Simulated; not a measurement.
**Polarisability and absorbance of two-dimensional NiH2S2 (model structure)**

A sheet has no bulk dielectric constant, so the results for NiH2S2 (model structure) are given per area. The structure is a model built here, which may or may not match a known phase.

Calculated with an electronic-structure code; DFT, PBE, plane-wave PAW, default files, scalar-relativistic, independent-particle optical response without local fields.

**1. Set-up**

The cell holds 5 atoms: 1 Ni, 2 S and 2 H. Cell: a = 3.851 Å, b = 3.851 Å, c = 33.521 Å, α = 90.0°, β = 90.0°, γ = 60.4°. All O replaced by S in a single layer of NiH2O2. Vacuum lies along c. The height across the vacuum is the one that the program set for its solve, not the one typed.

**2. Relaxation**

The structure was built or cut out here, so it is relaxed before any spectrum is computed.

This step: DFT, PBE, plane-wave PAW, default files, scalar-relativistic, relaxation.

Input file input.yaml:

```yaml
crystal:
  lattice:
    - [3.85100673, 0.0, 0.0]
    - [1.9024472, 3.34827531, 0.0]
    - [0.0, 0.0, 19.98172411]
  atoms:
    - { symbol: Ni, position: [0.33172704, 0.33172704, 0.5], spin: 1.0 }
    - { symbol: S, position: [0.66345408, 0.66345408, 0.43772273] }
    - { symbol: S, position: [0.0, 0.0, 0.56227727] }
    - { symbol: H, position: [0.66348674, 0.66348674, 0.37837114] }
    - { symbol: H, position: [0.99996735, 0.99996735, 0.62162886] }
  periodic: [true, true, false]
magnetization:
  spin_polarized: true
kpoints:
  mp_grid: { grid: [8, 8, 1] }
scf:
  occupations: { method: fermi_dirac, width: 0.05 }
hamiltonian:
  xc: pbe
  pseudopotentials: { kind: paw }
output:
  forces: true
  stress: true
relax:
  f_tol: 0.02
  max_steps: 50
  cell: {}
```

Launch:

```console
$ dft run input.yaml --threads 4 --pin off --max-ram 8192MiB --backend cpu --events-out ev --progress --plain --runs-dir out
```

Numbers of over 12 decimals in the logs are rounded to 6 here.

The log of the run:

```text
Warning: crystal.periodic: the lattice vector that does not repeat stood 0.000° off the slab's normal, 19.982 Å along it as the deck builds it. The run solves the slab on a vector along the normal, 33.521 Å long, with every atom where it was (on the deck's vector they left 15.12 Å outside them, and the widest stretch free of ions among them is 1.24 Å). A fractional position that the run reports is one of the run's ce [...]
crystal.periodic: the lattice vector that does not repeat stood 0.000° off the slab's normal, 19.982 Å along it as the deck builds it. The run solves the slab on a vector along the normal, 33.521 Å long, with every atom where it was (on the deck's vector they left 15.12 Å outside them, and the widest stretch free of ions among them is 1.24 Å). A fractional position that the run reports is one of the run's cell, which [...]
Engine: dft, x86_64-unknown-linux-gnu
Pseudopotentials: kind: paw
Pseudopotential: Ni, paw, valence charge 18, recommended cutoff 420 eV (normal), Ni.paw
Pseudopotential: S, paw, valence charge 6, recommended cutoff 420 eV (normal), S.paw
Pseudopotential: H, paw, valence charge 1, recommended cutoff 420 eV (normal), H.paw
Functional definition: PBE
  parameter kappa = 0.804
  parameter beta = 0.066725
  exchange = pbe_x(kappa = kappa, mu = beta*pi^2/3)
  correlation = pbe_c(beta = beta)
Crystal: 5 atoms, lattice volume = 432.233 Å³
Basis set: ecut = 420 eV, 8501 PW (Γ), exchange–correlation on 54×54×450 points (8 copies of the dense FFT grid, shifted against one another)
Bands: 22, of which v1, the nominal top of the filled ones, is band 16 counted from 1 (15 counted from 0)
Symmetry: 4 space group operations
Space group: C2/m (ITA 12), of the structure as read, at distance tolerance 7.6e-5 Å
Magnetic group: BNS 12.58 (UNI 65), of the structure as read, at distance tolerance 7.6e-5 Å
k-points: 21 of 64
Non-local potential: Ni, projectors of the file, l = 0: 3, l = 1: 2, l = 2: 3, l = 3: 1
Non-local potential: S, projectors of the file, l = 0: 2, l = 1: 2, l = 2: 2
Non-local potential: H, projectors of the file, l = 0: 2, l = 1: 1
PAW form: soft (Blöchl's): semilocal exchange-correlation on the pseudo side does not see the compensation charge
PAW one-centre angular grid: Ni, 590 points (default); XC on 64 Gauss nodes
PAW one-centre angular grid: S, 110 points (default); XC on 64 Gauss nodes
PAW one-centre angular grid: H, 110 points (default); XC on 64 Gauss nodes
Initial density: superposition of atomic densities (neutral atoms: chi_scale 0, normalization atom)
Starting moments: Σ|m| = 1 μB on 1 of 5 sites
Initial wavefunctions: pseudopotential atomic-orbital guess
Functional: x = pbe(κ = 0.804, μ = 0.219515), c = pbe(β = 0.066725)
SCF iter   1: F=—  HF=-7674.314645 eV  |F-HF|=—  |Δ(HF+E_count)|=         —  Δρ=2.10e-2 (↑2.10e-2 ↓2.00e-2)  dr2=2.56e0  dr2_m=6.98e-1  M=1.742 μB ∫|m|=1.760 μB  β_m=0.30  ethr=3.10e-3  ⟨swp⟩=14.0  Hψ=7501  notcnv=0
Mixer restart at iter 1: flushing history
preconditioner: auto → LDOS  [metal: Δε(μ)=0.028 eV  Ē_g=9.555 eV  σ=0.050 eV  W_gap=0.14  n_scr=18 (ndim 8)  ℏωp=8.7 eV  f_vac=0.781  D(μ)=3.40/eV (n_scr^D=12)]
spin=Collinear: LDOS preconditioning applied to the charge; magnetization (m = ρ↑ − ρ↓) channel mixes plain (no charge-response kernel on spin).
SCF iter   2: F=—  HF=-7674.518177 eV  |F-HF|=—  |Δ(HF+E_count)|=   2.04e-1  Δρ=1.71e-2 (↑1.41e-2 ↓1.71e-2)  dr2=1.09e0  dr2_m=5.64e-1  M=1.907 μB ∫|m|=1.930 μB  β_m=0.64  ethr=3.10e-3  ⟨swp⟩=3.1  Hψ=1843  notcnv=0  defer=42
SCF iter   3: F=—  HF=-7674.808540 eV  |F-HF|=—  |Δ(HF+E_count)|=   2.90e-1  Δρ=2.89e-3 (↑2.73e-3 ↓2.89e-3)  dr2=9.11e-2  dr2_m=3.51e-3  M=1.998 μB ∫|m|=2.058 μB  β_m=0.59  ethr=3.10e-3  ⟨swp⟩=5.2  Hψ=2980  notcnv=0  defer=43
SCF iter   4: F=—  HF=-7674.791441 eV  |F-HF|=—  |Δ(HF+E_count)|=         —  Δρ=1.68e-3 (↑1.68e-3 ↓8.86e-4)  dr2=1.21e-2  dr2_m=4.19e-3  M=1.998 μB ∫|m|=2.069 μB  β_m=0.59  ethr=2.85e-4  ⟨swp⟩=4.0  Hψ=2191  notcnv=0  defer=42
SCF iter   5: F=—  HF=-7674.792312 eV  |F-HF|=—  |Δ(HF+E_count)|=   8.72e-4  Δρ=7.33e-4 (↑5.10e-4 ↓7.33e-4)  dr2=4.39e-3  dr2_m=4.93e-4  M=1.998 μB ∫|m|=2.073 μB  β_m=0.55  ethr=3.78e-5  ⟨swp⟩=3.3  Hψ=2118  notcnv=0  defer=42
SCF iter   6: F=—  HF=-7674.792635 eV  |F-HF|=—  |Δ(HF+E_count)|=   3.23e-4  Δρ=3.35e-4 (↑2.19e-4 ↓3.35e-4)  dr2=2.42e-4  dr2_m=2.06e-4  M=1.998 μB ∫|m|=2.077 μB  β_m=0.72  ethr=1.37e-5  ⟨swp⟩=2.4  Hψ=1584  notcnv=0  defer=42
SCF iter   7: F=—  HF=-7674.793439 eV  |F-HF|=—  |Δ(HF+E_count)|=   8.04e-4  Δρ=8.11e-5 (↑8.11e-5 ↓3.52e-5)  dr2=2.27e-5  dr2_m=1.13e-5  M=1.998 μB ∫|m|=2.082 μB  β_m=0.74  ethr=7.58e-7  ⟨swp⟩=3.6  Hψ=2095  notcnv=0  defer=42
SCF iter   8: F=—  HF=-7674.793372 eV  |F-HF|=—  |Δ(HF+E_count)|=   6.65e-5  Δρ=2.46e-5 (↑1.76e-5 ↓2.46e-5)  dr2=1.59e-6  dr2_m=1.54e-6  M=1.998 μB ∫|m|=2.083 μB  β_m=0.75  ethr=7.08e-8  ⟨swp⟩=2.4  Hψ=1562  notcnv=0  defer=42
SCF iter   9: F=—  HF=-7674.793374 eV  |F-HF|=—  |Δ(HF+E_count)|=   2.03e-6  Δρ=9.84e-6 (↑9.84e-6 ↓6.82e-6)  dr2=5.60e-7  dr2_m=1.33e-7  M=1.998 μB ∫|m|=2.084 μB  β_m=0.86  ethr=4.96e-9  ⟨swp⟩=3.1  Hψ=1882  notcnv=0  defer=42
SCF iter  10: F=—  HF=-7674.793375 eV  |F-HF|=—  |Δ(HF+E_count)|=   1.14e-6  Δρ=1.14e-6 (↑1.14e-6 ↓9.14e-7)  dr2=3.33e-9  dr2_m=3.20e-9  M=1.998 μB ∫|m|=2.084 μB  β_m=0.90  ethr=1.75e-9  ⟨swp⟩=2.4  Hψ=1601  notcnv=0  defer=42
SCF iter  11: F=-7674.793375 eV  HF=-7674.793375 eV  |F-HF|=9.01e-9  |Δ(HF+E_count)|=   2.46e-9  Δρ=3.62e-7 (↑1.15e-7 ↓3.62e-7)  dr2=7.41e-10  dr2_m=9.14e-11  M=1.998 μB ∫|m|=2.084 μB  ethr=1.04e-11  ⟨swp⟩=1.8  Hψ=3233  notcnv=0
SCF 1 converged in 11 iterations: F = -7674.793375 eV  dr2 = 7.41e-10
  greatest PAW one-centre occupation: 1.002 electrons in one spin orbital (limit 2), on the Ni atom at site 0 (counted from 0), in its partial waves of l = 1
relax step   1: F+E_penalty+E_count = -7674.79337532 eV  Δ(F+E_penalty+E_count) = +0.000e0 eV  max|allowed force component| = 7.499e0 eV/Å  Δτ_max = 0.0000 Å  P = -3.547 N/m  Ω = 432.233 Å³  fix = [c, alpha, beta]  reactions: c +0.000 N/m; alpha +0.000, beta +0.000 N/m/rad  (11 SCF iters, dr2 threshold 1.00e-7 eV, accepted)
Crystal: 5 atoms, lattice volume = 428.469 Å³
Basis set: ecut = 420 eV, 8361 PW (Γ), exchange–correlation on 54×54×450 points (8 copies of the dense FFT grid, shifted against one another)
Initial density: handed on by an earlier stage of this run
Starting moments: Σ|m| = 1 μB on 1 of 5 sites; this step starts from the density that it was given
Initial wavefunctions: those handed on with the density
[...]
relax step   6: F+E_penalty+E_count = -7676.01682103 eV  Δ(F+E_penalty+E_count) = -2.908e-4 eV  max|allowed force component| = 1.140e-2 eV/Å  Δτ_max = 0.0128 Å  P = -0.011 N/m  Ω = 394.744 Å³  energy of the carried Pulay correction = +4.160e-3 eV  fix = [c, alpha, beta]  reactions: c -0.000 N/m; alpha -0.000, beta -0.000 N/m/rad  (7 SCF iters, dr2 threshold 5.87e-8 eV, accepted)
[...]
relax step   7: F+E_penalty+E_count = -7676.01689777 eV  Δ(F+E_penalty+E_count) = -7.674e-5 eV  max|allowed force component| = 3.927e-3 eV/Å  Δτ_max = 0.0008 Å  P = +0.004 N/m  Ω = 394.589 Å³  energy of the carried Pulay correction = +4.178e-3 eV  fix = [c, alpha, beta]  reactions: c -0.000 N/m; alpha +0.000, beta +0.000 N/m/rad  (7 SCF iters, dr2 threshold 5.25e-9 eV, accepted)
[...]
relax step   8: F+E_penalty+E_count = -7676.01400567 eV  Δ(F+E_penalty+E_count) = +2.892e-3 eV  max|allowed force component| = 2.540e-3 eV/Å  Δτ_max = 0.0000 Å  P = -0.021 N/m  Ω = 394.589 Å³  fix = [c, alpha, beta]  reactions: c -0.000 N/m; alpha +0.000, beta +0.000 N/m/rad  stress off target by 5.13e-2 N/m on what of the cell is left free  SCF on the basis re-selected at this cell (its energy is not comparable with the rows above)  (11 SCF iters)
[...]
relax step   9: F+E_penalty+E_count = -7676.01406821 eV  Δ(F+E_penalty+E_count) = -6.255e-5 eV  max|allowed force component| = 3.659e-4 eV/Å  Δτ_max = 0.0042 Å  P = -0.002 N/m  Ω = 394.362 Å³  energy of the carried Pulay correction = +2.071e-5 eV  fix = [c, alpha, beta]  reactions: c -0.000 N/m; alpha +0.000, beta +0.000 N/m/rad  (8 SCF iters, dr2 threshold 2.98e-9 eV, accepted)
iter 1 solved again at ethr=7.23e-7 eV; its pass at ethr=3.10e-3 eV (dr2=2.31e-4 eV) is discarded
SCF iter   1: F=—  HF=-7676.013362 eV  |F-HF|=—  |Δ(HF+E_count)|=         —  Δρ=1.96e-5 (↑8.35e-6 ↓1.96e-5)  dr2=4.33e-8  dr2_m=4.26e-7  M=1.970 μB ∫|m|=2.050 μB  β_m=0.65  ethr=7.23e-7  ⟨swp⟩=4.4  Hψ=9520  notcnv=0
eigensolver tolerance schedule: the retry pair's looser diagonalisation over-reported the residual by 5334.66 of it (diagonalisation noise at an unbounded share of the residual, at the tolerance the schedule requests for it); recorded, not acted on — ethr = c·dr2/N_el stays at c = 1.0e-1
preconditioner: auto → Resta (q_TF=auto, 1.795 Å⁻¹)  ε∞=2.0  [insulator: Δε(μ)=0.231 eV  Ē_g=8.969 eV  σ=0.050 eV  W_gap=0.82  n_scr=18 (ndim 8)  ℏωp=9.2 eV  f_vac=0.798  D(μ)=0.56/eV (n_scr^D=4)  ε∞_Penn≈2.0  vacuum switching on, ρ_ref=5.8e-3 e/Å³]
spin=Collinear: Resta preconditioning applied to the charge; magnetization (m = ρ↑ − ρ↓) channel mixes plain (no charge-response kernel on spin).
SCF iter   2: F=—  HF=-7676.013874 eV  |F-HF|=—  |Δ(HF+E_count)|=   5.12e-4  Δρ=6.89e-6 (↑2.99e-6 ↓6.89e-6)  dr2=8.87e-9  dr2_m=5.23e-8  M=1.970 μB ∫|m|=2.050 μB  β_m=0.64  ethr=1.35e-10  ⟨swp⟩=5.1  Hψ=3121  notcnv=0
SCF iter   3: F=—  HF=-7676.014032 eV  |F-HF|=—  |Δ(HF+E_count)|=   1.58e-4  Δρ=1.46e-6 (↑1.46e-6 ↓1.37e-6)  dr2=2.42e-8  dr2_m=1.39e-10  M=1.970 μB ∫|m|=2.050 μB  β_m=0.50  ethr=2.77e-11  ⟨swp⟩=3.3  Hψ=2220  notcnv=0
SCF iter   4: F=—  HF=-7676.014034 eV  |F-HF|=—  |Δ(HF+E_count)|=   1.72e-6  Δρ=3.25e-7 (↑1.26e-7 ↓3.25e-7)  dr2=1.04e-9  dr2_m=7.69e-11  M=1.970 μB ∫|m|=2.050 μB  β_m=0.54  ethr=2.77e-11  ⟨swp⟩=2.1  Hψ=1627  notcnv=0
SCF iter   5: F=—  HF=-7676.014044 eV  |F-HF|=—  |Δ(HF+E_count)|=   9.98e-6  Δρ=1.25e-7 (↑1.25e-7 ↓8.85e-8)  dr2=2.54e-10  dr2_m=1.50e-11  M=1.970 μB ∫|m|=2.050 μB  β_m=0.66  ethr=3.25e-12  ⟨swp⟩=3.7  Hψ=2124  notcnv=0
SCF iter   6: F=—  HF=-7676.014044 eV  |F-HF|=—  |Δ(HF+E_count)|=   9.90e-8  Δρ=5.56e-8 (↑3.14e-8 ↓5.56e-8)  dr2=2.86e-11  dr2_m=1.84e-12  M=1.970 μB ∫|m|=2.050 μB  β_m=0.74  ethr=1.00e-12  ⟨swp⟩=2.0  Hψ=1357  notcnv=0
SCF iter   7: F=—  HF=-7676.014044 eV  |F-HF|=—  |Δ(HF+E_count)|=   1.25e-8  Δρ=1.92e-8 (↑8.86e-9 ↓1.92e-8)  dr2=2.56e-12  dr2_m=1.88e-13  M=1.970 μB ∫|m|=2.050 μB  β_m=0.87  ethr=1.00e-12  ⟨swp⟩=1.3  Hψ=937  notcnv=0
SCF iter   8: F=-7676.014044 eV  HF=-7676.014044 eV  |F-HF|=5.09e-11  |Δ(HF+E_count)|=  8.33e-10  Δρ=1.84e-8 (↑4.48e-9 ↓1.84e-8)  dr2=7.16e-13  dr2_m=4.56e-13  M=1.970 μB ∫|m|=2.050 μB  ethr=1.00e-12  ⟨swp⟩=5.6  Hψ=4363  notcnv=0
SCF 10 converged in 8 iterations: F = -7676.014044 eV  dr2 = 7.16e-13
relax step  10: F+E_penalty+E_count = -7676.01404406 eV  Δ(F+E_penalty+E_count) = +2.415e-5 eV  max|allowed force component| = 3.661e-4 eV/Å  Δτ_max = 0.0000 Å  P = -0.002 N/m  Ω = 394.362 Å³  fix = [c, alpha, beta]  reactions: c -0.000 N/m; alpha +0.000, beta +0.000 N/m/rad  stress off target by 9.07e-3 N/m on what of the cell is left free  SCF on the basis re-selected at this cell (its energy is not comparable with the rows above)  (8 SCF iters)
basis re-selected at this cell: Δ(F+E_penalty+E_count) = +2.415e-5 eV, ΔP = +0.000 N/m vs the last step (what re-selecting the basis moved, of the pressure what is left beyond the Pulay correction that the steps carried, after the strain that the cell walked since its last selection, with what the two solves' SCF thresholds leave and, on support functions, any second-order correction that the steps lacked; it is no m [...]
SCF converged after 8 iterations
Magnetization: 1.9704 μB (16.9852 up, 15.0148 down)
Absolute magnetization: 2.0495 μB (∫|ρ↑−ρ↓|, with the PAW one-centre terms)
Spin contamination: 0.0059 ħ² per cell (⟨S²⟩ above its minimum at these occupations)
Per-site moments (μB) at R_I (Å): [(1.309795, 0.993963), (0.059401, 0.560736), (0.059401, 0.560736), (0.00593402, 0.560736), (0.00593402, 0.560736)]
Free energy (F): -7676.014044 eV
Harris-Foulkes:  -7676.014044 eV  (|F-HF|=5.09e-11)
Internal energy: -7676.007874 eV  (E = F + TS)
E sigma→0 (E₀):  -7676.010959 eV
Entropy (-TS):   -0.006170 eV (-1.234 meV/atom)
Fermi energy:    -3.306577 eV
--- Per-component energies (eV) ---
  E_band       = -825.641888
  E_kinetic    = 519.373090
  E_local      = -61959.383068  (includes V_loc(G=0)·N_el)
  E_nonlocal   = 699.559588
  E_hartree    = 30379.509234
  E_xc         = -294.751818
  E_vxc        = -304.390432  (∫ρ·V_xc dr)
  E_paw        = -2833.702972  (= ΣΔE_a)
  E_vpaw       = -539.817631  (= ΣTr[D̂ρ^β])
  E_aug_tail   = -0.001816  (compensation charges beyond the density's cutoff)
  E_ewald      = 25813.389889
  E_smearing   = -0.006170  (= −TS)
  E_closure    = 0.000000  (closes the sum)
  Σ components = -7676.014044   (vs F -7676.014044, Δ=0.00e0)
--- Forces (eV/Å), atoms counted from 1 ---
  atom   1  Ni     0.00000000     0.00000000     0.00000000
  atom   2  S     -0.00001816    -0.00001057    -0.00000061
  atom   3  S      0.00001816     0.00001057     0.00000061
  atom   4  H      0.00036606     0.00021303    -0.00003627
  atom   5  H     -0.00036606    -0.00021303     0.00003627
  max |Σ_I F_I| component: 5.42e-20 eV/Å
--- 2D stress c σ (N/m, compression-positive) ---
        0.001517       0.006160      -0.000000
        0.006160      -0.005483       0.000000
       -0.000000       0.000000      -0.000000
  P = ½ c Tr σ = -0.0020 N/m
--- Relaxed structure (8 steps of the walk, 8 accepted, 2 SCFs on fresh bases) ---
  F+E_penalty+E_count = -7676.01404406 eV   max|allowed force component| = 3.661e-4 eV/Å   (the final SCF, on the basis selected at the relaxed cell)
  cell:  # Å, volume = 394.3624 Å³
    - [3.685158, 0.011788, 0]
    - [1.830765, 3.198254, 0]
    - [0, 0, 33.521417]
  atoms:
    - { symbol: Ni, position: [0.331727, 0.331727, 0.298044] }
    - { symbol: S, position: [0.665067, 0.665067, 0.264287] }
    - { symbol: S, position: [-0.00161327, -0.00161327, 0.331801] }
    - { symbol: H, position: [0.664854, 0.664854, 0.223735] }
    - { symbol: H, position: [0.998600, 0.998600, 0.372353] }
```

Elapsed: 47 s, on 4 threads of Intel Xeon Platinum 8488C (Sapphire Rapids), shared host; peak memory 1 GiB.

With the open boundary the program solves in a cell lengthened to 33.5 Å along the normal; volumes below are of that cell.

The steps of the relaxation:

| step | energy less that of the first step (eV) | largest force component (eV/Å) | volume (Å³) |
| --- | --- | --- | --- |
| 1 | 0.0000 | 7.4994 | 432.23 |
| 2 | -0.9052 | 2.5907 | 428.47 |
| 3 | -1.1861 | 0.7766 | 408.91 |
| 4 | -1.2216 | 0.0487 | 397.56 |
| 5 | -1.2232 | 0.0306 | 394.77 |
| 6 | -1.2234 | 0.0114 | 394.74 |
| 7 | -1.2235 | 0.0039 | 394.59 |
| 8* | -1.2206 | 0.0025 | 394.59 |
| 9 | -1.2207 | 0.0004 | 394.36 |
| 10* | -1.2207 | 0.0004 | 394.36 |

Relaxation steps marked * repeat the geometry before them on a plane-wave basis chosen anew for their cell, so energy and pressure can jump there.

The run keeps the 4 symmetry operations that it works with, so distortions that break them were not tested.

| cell as run | before | after | change |
| --- | --- | --- | --- |
| a (Å) | 3.851 | 3.685 | -4.3 % |
| b (Å) | 3.851 | 3.685 | -4.3 % |
| γ (°) | 60.40 | 60.03 | -0.6 % |

The atoms that moved most (Å, along periodic axes as changes of fractional coordinates times the final cell, across vacuum about the mean position):

```csv
atom,dx,dy,dz,length
S3,-0.009,-0.005,-0.113,0.113
S2,0.009,0.005,0.113,0.113
H4,0.008,0.004,-0.061,0.061
H5,-0.008,-0.004,0.061,0.061
```

The relaxed structure:

```cif
data_structure
_symmetry_space_group_name_H-M 'P 1'
_symmetry_Int_Tables_number 1
_cell_length_a 3.6852
_cell_length_b 3.6852
_cell_length_c 33.5214
_cell_angle_alpha 90.000
_cell_angle_beta 90.000
_cell_angle_gamma 60.029
_cell_volume 394.36
loop_
_atom_site_label
_atom_site_type_symbol
_atom_site_fract_x
_atom_site_fract_y
_atom_site_fract_z
_atom_site_occupancy
Ni1 Ni 0.33173 0.33173 0.29804 1
S2 S 0.66507 0.66507 0.26429 1
S3 S 0.99839 0.99839 0.33180 1
H4 H 0.66485 0.66485 0.22374 1
H5 H 0.99860 0.99860 0.37235 1
```

The relaxation ends with a largest force component of 3.7e-4 eV/Å.

(Continued in part 2 of 2.)

[Logs are printed without paths, hosts, clocks, repeated set-up lines and the standing remarks that a program may print on its own settings, such as how far it seeks lower states.]

[Hosts, paths, dates, database ids (printed as entryN), source tags and the programs' standing remarks are cut or masked in the printed files.]
